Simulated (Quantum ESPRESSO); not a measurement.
# Angle-resolved view of the (001) face of LiPb (slab Li2Pb3), part 5 of 6

Wanted: the bands by layer, the work function or ionisation potential, and valence spectra of the (001) face of LiPb (slab Li2Pb3).

Quantum ESPRESSO 7.5; DFT, PBEsol, plane waves, ultrasoft GBRV pseudopotentials, scalar-relativistic (the session's first sound run).

So far, work function, upper face (eV): step 4 (planar potential and vacuum level) 4.02.

**7. With spin–orbit coupling: self-consistent run**

This step: DFT, PBEsol, plane waves, norm-conserving PseudoDojo pseudopotentials, with spin-orbit coupling (Quantum ESPRESSO 7.5).

Spin–orbit coupling splits and shifts levels of heavy atoms, so the bands are solved again with spinors.

The input, scf.in:

```
&control
  calculation = 'scf'
  prefix = 'pes'
  outdir = './tmp'
  pseudo_dir = './pp'
  tprnfor = .true.
/
&system
  ibrav = 0
  nat = 5
  ntyp = 2
  ecutwfc = 74.0
  ecutrho = 296.0
  occupations = 'smearing'
  nbnd = 66
  smearing = 'fd'
  degauss = 0.00367
  noncolin = .true.
  lspinorb = .true.
/
&electrons
  conv_thr = 3e-08
  mixing_beta = 0.3
  electron_maxstep = 120
  mixing_mode = 'local-TF'
/
ATOMIC_SPECIES
Pb 207.2000 Pb.upf
Li 6.9400 Li.upf
CELL_PARAMETERS angstrom
 3.541842850 0.000000000 0.000000000
 0.000000000 3.541842850 0.000000000
 0.000000000 0.000000000 21.083687330
ATOMIC_POSITIONS crystal
Pb 1.000000000 1.000000000 0.658668790
Li 0.500000000 0.500000000 0.575603860
Pb 1.000000000 1.000000000 0.500000000
Li 0.500000000 0.500000000 0.424396140
Pb 1.000000000 1.000000000 0.341331210
K_POINTS automatic
10 10 1 0 0 0
```

Started as:

```console
$ OMP_NUM_THREADS=1 mpirun -n 4 pw.x -nk 4 -in scf.in > scf.out
```

What it wrote:

```text
[banner, memory and clock lines left out]
Program PWSCF v.7.5 starts

          URL

     Message from routine setup:
     using ibrav=0 with symmetry is DISCOURAGED, use correct ibrav instead

     G-vector sticks info

     bravais-lattice index     =            0
     lattice parameter (alat)  =       6.6931  a.u.
     unit-cell volume          =    1784.8501 (a.u.)^3
     number of atoms/cell      =            5
     number of atomic types    =            2
     number of electrons       =        48.00
     number of Kohn-Sham states=           66
     kinetic-energy cutoff     =      74.0000  Ry
     charge density cutoff     =     296.0000  Ry
     scf convergence threshold =      3.0E-08
     mixing beta               =       0.3000
     number of iterations used =            8  local-TF  mixing
     Exchange-correlation= PBESOL
                           (   1   4  10   8   0   0   0)
     Non magnetic calculation with spin-orbit

     celldm(1)=   6.693113  celldm(2)=   0.000000  celldm(3)=   0.000000
     celldm(4)=   0.000000  celldm(5)=   0.000000  celldm(6)=   0.000000

     crystal axes: (cart. coord. in units of alat)
               a(1) = (   1.000000   0.000000   0.000000 )
               a(2) = (   0.000000   1.000000   0.000000 )
               a(3) = (   0.000000   0.000000   5.952745 )

     reciprocal axes: (cart. coord. in units 2 pi/alat)
               b(1) = (  1.000000  0.000000  0.000000 )
               b(2) = (  0.000000  1.000000  0.000000 )
               b(3) = (  0.000000  0.000000  0.167990 )

     PseudoPot. # 1 for Pb read from file:
     ./pp/Pb.upf
     Pseudo is Norm-conserving + core correction, Zval = 14.0
     Generated using ONCVPSP code by D. R. Hamann
     Using radial grid of 1760 points, 10 beta functions with:
                l(1) =   0
                l(2) =   0
                l(3) =   1
                l(4) =   1
                l(5) =   1
                l(6) =   1
                l(7) =   2
                l(8) =   2
                l(9) =   2
               l(10) =   2

     PseudoPot. # 2 for Li read from file:
     ./pp/Li.upf
     Pseudo is Norm-conserving, Zval =  3.0
     Generated using ONCVPSP code by D. R. Hamann
     Using radial grid of 1944 points,  6 beta functions with:
                l(1) =   0
                l(2) =   0
                l(3) =   1
                l(4) =   1
                l(5) =   1
                l(6) =   1

     atomic species   valence    mass     pseudopotential
     Pb               14.00   207.20000     Pb( 1.00)
     Li                3.00     6.94000     Li( 1.00)

     16 Sym. Ops., with inversion, found

   Cartesian axes

     site n.     atom                  positions (alat units)
         1        Pb     tau(   1) = (   1.0000000   1.0000000   3.9208873  )
         2        Li     tau(   2) = (   0.5000000   0.5000000   3.4264230  )
         3        Pb     tau(   3) = (   1.0000000   1.0000000   2.9763725  )
         4        Li     tau(   4) = (   0.5000000   0.5000000   2.5263220  )
         5        Pb     tau(   5) = (   1.0000000   1.0000000   2.0318577  )

     number of k points=    21  Fermi-Dirac smearing, width (Ry)=  0.0037
                       cart. coord. in units 2pi/alat
        k(    1) = (   0.0000000   0.0000000   0.0000000), wk =   0.0100000
        k(    2) = (   0.0000000   0.1000000   0.0000000), wk =   0.0400000
        k(    3) = (   0.0000000   0.2000000   0.0000000), wk =   0.0400000
        k(    4) = (   0.0000000   0.3000000   0.0000000), wk =   0.0400000
        k(    5) = (   0.0000000   0.4000000   0.0000000), wk =   0.0400000
        k(    6) = (   0.0000000  -0.5000000   0.0000000), wk =   0.0200000
        k(    7) = (   0.1000000   0.1000000   0.0000000), wk =   0.0400000
        k(    8) = (   0.1000000   0.2000000   0.0000000), wk =   0.0800000
        k(    9) = (   0.1000000   0.3000000   0.0000000), wk =   0.0800000
        k(   10) = (   0.1000000   0.4000000   0.0000000), wk =   0.0800000
        k(   11) = (   0.1000000  -0.5000000   0.0000000), wk =   0.0400000
        k(   12) = (   0.2000000   0.2000000   0.0000000), wk =   0.0400000
        k(   13) = (   0.2000000   0.3000000   0.0000000), wk =   0.0800000
        k(   14) = (   0.2000000   0.4000000   0.0000000), wk =   0.0800000
        k(   15) = (   0.2000000  -0.5000000   0.0000000), wk =   0.0400000
        k(   16) = (   0.3000000   0.3000000   0.0000000), wk =   0.0400000
        k(   17) = (   0.3000000   0.4000000   0.0000000), wk =   0.0800000
        k(   18) = (   0.3000000  -0.5000000   0.0000000), wk =   0.0400000
        k(   19) = (   0.4000000   0.4000000   0.0000000), wk =   0.0400000
        k(   20) = (   0.4000000  -0.5000000   0.0000000), wk =   0.0400000
        k(   21) = (  -0.5000000  -0.5000000   0.0000000), wk =   0.0100000

     Dense  grid:   153435 G-vectors     FFT dimensions: (  40,  40, 225)

     Initial potential from superposition of free atoms

     starting charge      47.9836, renormalised to      48.0000

     negative rho (up, down):  7.236E-06 0.000E+00
     Starting wfcs are   62 randomized atomic wfcs +    4 random wfcs

     per-process dynamical memory:   465.6 Mb

     Self-consistent Calculation

     iteration #  1     ecut=    74.00 Ry     beta= 0.30
     Davidson diagonalization with overlap
     ethr =  1.00E-02,  avg # of iterations =  5.0

     Threshold (ethr) on eigenvalues was too large:
     Diagonalizing with lowered threshold

     Davidson diagonalization with overlap
     ethr =  6.53E-04,  avg # of iterations =  2.2

     total energy              =    -449.44698141 Ry
     estimated scf accuracy    <       0.32084097 Ry

     iteration #  2     ecut=    74.00 Ry     beta= 0.30
     Davidson diagonalization with overlap
     ethr =  6.68E-04,  avg # of iterations =  1.1

     total energy              =    -449.38987599 Ry
     estimated scf accuracy    <       0.22709340 Ry

     iteration #  3     ecut=    74.00 Ry     beta= 0.30
     Davidson diagonalization with overlap
     ethr =  4.73E-04,  avg # of iterations =  5.1

     total energy              =    -449.41530867 Ry
     estimated scf accuracy    <       0.01141502 Ry

     iteration #  4     ecut=    74.00 Ry     beta= 0.30
     Davidson diagonalization with overlap
     ethr =  2.38E-05,  avg # of iterations =  6.7

     total energy              =    -449.41514939 Ry
     estimated scf accuracy    <       0.01683416 Ry

     iteration #  5     ecut=    74.00 Ry     beta= 0.30
     Davidson diagonalization with overlap
     ethr =  2.38E-05,  avg # of iterations =  4.9

     total energy              =    -449.41532162 Ry
     estimated scf accuracy    <       0.00453603 Ry

     iteration #  6     ecut=    74.00 Ry     beta= 0.30
     Davidson diagonalization with overlap
     ethr =  9.45E-06,  avg # of iterations =  6.0

     total energy              =    -449.41468519 Ry
     estimated scf accuracy    <       0.00222227 Ry

     iteration #  7     ecut=    74.00 Ry     beta= 0.30
     Davidson diagonalization with overlap
     ethr =  4.63E-06,  avg # of iterations =  6.5

     negative rho (up, down):  2.412E-06 0.000E+00

     total energy              =    -449.41468351 Ry
     estimated scf accuracy    <       0.00093294 Ry

     iteration #  8     ecut=    74.00 Ry     beta= 0.30
     Davidson diagonalization with overlap
     ethr =  1.94E-06,  avg # of iterations =  4.4

     negative rho (up, down):  3.833E-03 0.000E+00

     total energy              =    -449.41491623 Ry
     estimated scf accuracy    <       0.00051011 Ry

     iteration #  9     ecut=    74.00 Ry     beta= 0.30
     Davidson diagonalization with overlap
     ethr =  1.06E-06,  avg # of iterations =  5.3

     negative rho (up, down):  8.731E-05 0.000E+00

     total energy              =    -449.41492431 Ry
     estimated scf accuracy    <       0.00029100 Ry

     iteration # 10     ecut=    74.00 Ry     beta= 0.30
     Davidson diagonalization with overlap
     ethr =  6.06E-07,  avg # of iterations =  6.4

     negative rho (up, down):  2.243E-04 0.000E+00

     total energy              =    -449.41497176 Ry
     estimated scf accuracy    <       0.00004195 Ry

     iteration # 11     ecut=    74.00 Ry     beta= 0.30
     Davidson diagonalization with overlap
     ethr =  8.74E-08,  avg # of iterations =  3.0

     total energy              =    -449.41497036 Ry
     estimated scf accuracy    <       0.00000859 Ry

     iteration # 12     ecut=    74.00 Ry     beta= 0.30
     Davidson diagonalization with overlap
     ethr =  1.79E-08,  avg # of iterations =  3.2

     negative rho (up, down):  1.061E-04 0.000E+00

     total energy              =    -449.41497483 Ry
     estimated scf accuracy    <       0.00000320 Ry

     iteration # 13     ecut=    74.00 Ry     beta= 0.30
     Davidson diagonalization with overlap
     ethr =  6.67E-09,  avg # of iterations =  2.0

     total energy              =    -449.41497440 Ry
     estimated scf accuracy    <       0.00000033 Ry

     iteration # 14     ecut=    74.00 Ry     beta= 0.30
     Davidson diagonalization with overlap
     ethr =  6.87E-10,  avg # of iterations =  5.0

     End of self-consistent calculation

          k = 0.0000 0.0000 0.0000 ( 19121 PWs)   bands (ev):

   -44.1001 -44.1001 -44.0979 -44.0979 -16.2566 -16.2566 -16.2402 -16.2402
   -16.1610 -16.1610 -16.1567 -16.1567 -16.1567 -16.1567 -16.1563 -16.1563
   -13.7383 -13.7383 -13.7173 -13.7173 -13.6464 -13.6464 -13.6340 -13.6340
   -13.6110 -13.6110 -13.5908 -13.5908 -13.5771 -13.5771 -13.4995 -13.4995
   -13.4891 -13.4891  -8.5272  -8.5272  -7.6246  -7.6246  -6.9124  -6.9124
    -1.2639  -1.2639   0.8190   0.8190   2.7186   2.7186   4.0032   4.0032
     4.6855   4.6855   4.8299   4.8299   5.4471   5.4471   5.5796   5.5796
     6.1345   6.1345   6.1506   6.1506   6.7565   6.7565   7.3573   7.3573
     7.6716   7.6716

          k = 0.0000 0.1000 0.0000 ( 19151 PWs)   bands (ev):

   -44.1000 -44.1000 -44.0978 -44.0978 -16.2537 -16.2537 -16.2391 -16.2391
   -16.1609 -16.1609 -16.1569 -16.1569 -16.1539 -16.1539 -16.1513 -16.1513
   -13.7321 -13.7321 -13.7143 -13.7143 -13.6435 -13.6435 -13.6278 -13.6278
   -13.6074 -13.6074 -13.5939 -13.5939 -13.5719 -13.5719 -13.5050 -13.5050
   -13.4944 -13.4944  -8.4300  -8.4300  -7.5260  -7.5260  -6.8107  -6.8107
    -1.1758  -1.1758   0.9120   0.9120   2.4921   2.4921   3.6249   3.6249
     4.1386   4.1386   4.4977   4.4977   4.7972   4.7972   5.5311   5.5311
     5.8188   5.8188   6.2309   6.2309   6.7664   6.7664   6.9869   6.9869
     8.0320   8.0320

          k = 0.0000 0.2000 0.0000 ( 19164 PWs)   bands (ev):

[...]
7.7113   7.7113

          k = 0.0000 0.3000 0.0000 ( 19176 PWs)   bands (ev):

[...]
7.5678   7.5678

          k = 0.0000 0.4000 0.0000 ( 19220 PWs)   bands (ev):

[...]
8.0163   8.0163

          k = 0.0000-0.5000 0.0000 ( 19250 PWs)   bands (ev):

[...]
8.0881   8.0881

          k = 0.1000 0.1000 0.0000 ( 19149 PWs)   bands (ev):

[...]
8.7618   8.7619

          k = 0.1000 0.2000 0.0000 ( 19152 PWs)   bands (ev):

[...]
7.8987   7.8987

          k = 0.1000 0.3000 0.0000 ( 19178 PWs)   bands (ev):

[...]
7.7957   7.7957

          k = 0.1000 0.4000 0.0000 ( 19214 PWs)   bands (ev):

[...]
7.9290   7.9290

          k = 0.1000-0.5000 0.0000 ( 19234 PWs)   bands (ev):

[...]
8.1267   8.1267

          k = 0.2000 0.2000 0.0000 ( 19125 PWs)   bands (ev):

[...]
7.7890   7.7890

          k = 0.2000 0.3000 0.0000 ( 19181 PWs)   bands (ev):

[...]
7.9770   7.9770

          k = 0.2000 0.4000 0.0000 ( 19205 PWs)   bands (ev):

[...]
8.0039   8.0040

          k = 0.2000-0.5000 0.0000 ( 19226 PWs)   bands (ev):

[...]
7.7327   7.7327

          k = 0.3000 0.3000 0.0000 ( 19185 PWs)   bands (ev):

[...]
7.4885   7.4885

          k = 0.3000 0.4000 0.0000 ( 19203 PWs)   bands (ev):

[...]
7.2903   7.2903

          k = 0.3000-0.5000 0.0000 ( 19212 PWs)   bands (ev):

[...]
6.8796   6.8796

          k = 0.4000 0.4000 0.0000 ( 19191 PWs)   bands (ev):

[...]
6.5792   6.5792

          k = 0.4000-0.5000 0.0000 ( 19178 PWs)   bands (ev):

[...]
6.4492   6.4492

          k =-0.5000-0.5000 0.0000 ( 19176 PWs)   bands (ev):

   -44.0976 -44.0976 -44.0955 -44.0955 -16.2310 -16.2310 -16.2093 -16.2093
   -16.1539 -16.1539 -16.1533 -16.1533 -16.1050 -16.1050 -16.1046 -16.1046
   -13.7514 -13.7514 -13.6749 -13.6749 -13.6281 -13.6281 -13.6222 -13.6222
   -13.5579 -13.5579 -13.5390 -13.5390 -13.5041 -13.5041 -13.4470 -13.4470
   -13.4441 -13.4441  -5.3768  -5.3768  -4.5688  -4.5688  -3.7763  -3.7763
    -1.2999  -1.2999  -0.4309  -0.4309  -0.1172  -0.1172   0.4091   0.4091
     0.9198   0.9198   1.9599   1.9599   2.4078   2.4078   4.1770   4.1770
     4.4576   4.4576   5.1856   5.1856   5.2405   5.2405   5.8632   5.8632
     6.0458   6.0458

     the Fermi energy is     1.9772 ev

!    total energy              =    -449.41497454 Ry
     estimated scf accuracy    <       0.00000001 Ry
     smearing contrib. (-TS)   =      -0.00138270 Ry
     internal energy E=F+TS    =    -449.41359184 Ry

     The total energy is F=E-TS. E is the sum of the following terms:
     one-electron contribution =   -1493.89519871 Ry
     hartree contribution      =     761.17509020 Ry
     xc contribution           =    -124.71381896 Ry
     ewald contribution        =     408.02033562 Ry

     convergence has been achieved in  14 iterations

     Forces acting on atoms (cartesian axes, Ry/au):

     atom    1 type  1   force =     0.00000000    0.00000000    0.00324927
     atom    2 type  2   force =     0.00000000    0.00000000    0.00047993
     atom    3 type  1   force =     0.00000000    0.00000000    0.00000000
     atom    4 type  2   force =     0.00000000    0.00000000   -0.00047993
     atom    5 type  1   force =     0.00000000    0.00000000   -0.00324927

     Total force =     0.004645     Total SCF correction =     0.000312

     XML data file, charge density, pseudopotentials, collected wavefunctions

                                        0.00s GPU  (     518 calls)
```

Run time: 5.3 min. Hardware: 4 MPI ranks of Intel Xeon Platinum 8488C (Sapphire Rapids), shared host; 21 min of CPU time.

Numbers from this step:

| Quantity | Value |
| --- | --- |
| free energy | -6114.6022 eV |
| Fermi energy | 1.977 eV |

**8. With spin–orbit coupling: planar potential**

pp.x writes the bare plus Hartree potential and average.x takes its planar mean, whose flat part in the vacuum is the vacuum level.

The input, pp.in:

```
&inputpp
  prefix = 'pes'
  outdir = './tmp'
  filplot = 'v.dat'
  plot_num = 11
/
```

The input, average.in:

```
1
v.dat
1.0
400
3
3.779
```

Started as:

```console
$ OMP_NUM_THREADS=1 pp.x -in pp.in > pp.out
$ OMP_NUM_THREADS=1 average.x < average.in > average.out
```

What it wrote:

```text
[banner, memory and clock lines left out]
Program POST-PROC v.7.5 starts

          URL

     ./tmp/pes.save/

     IMPORTANT: XC functional enforced from input :
     Exchange-correlation= PBESOL
                           (   1   4  10   8   0   0   0)
     Any further DFT definition will be discarded
     Please, verify this is what you really want

     G-vector sticks info

     Calling punch_plot, plot_num =  11
     Writing data to file  v.dat
     Message from routine chdens:
     namelist plot not found or invalid, exiting
```

It took 2.7 s on 1 MPI rank.

This step gave:

| Property | Result |
| --- | --- |
| work function, upper face | 3.860 eV |
| work function, lower face | 3.860 eV |

From the Fermi level. Planar mean, electrostatic potential against z:

z (Å), planar mean, electrostatic potential (eV) and a bar from the least value:
```
        0        3.9 ##############################
        1        3.9 ##############################
        2        3.9 ##############################
        3        3.9 ##############################
        4        3.8 ##############################
        5        3.7 ##############################
        6        1.9 ##########################
        7       -9.9 #
        8       -3.0 ################
        9       -1.9 ##################
       10       -6.4 #########
       11       -7.5 ######
       12       -1.8 ##################
       13       -2.3 #################
       14      -10.5 
       15        1.4 #########################
       16        3.7 ##############################
       17        3.8 ##############################
       18        3.9 ##############################
       19        3.9 ##############################
       20        3.9 ##############################
       21        3.9 ##############################
```

[end of part 5 of 6]

[Logs are printed without paths, hosts, clocks, repeated set-up lines and the standing remarks that a program may print on its own settings, such as how far it seeks lower states.]

[Hosts, paths, dates, database ids (printed as entryN), source tags and the programs' standing remarks are cut or masked in the printed files.]

[Maps of the electrostatic potential energy from the unnamed code leave out the sawtooth potential of an applied field or a dipole correction, so their vacuum need not be flat; work functions include it.]
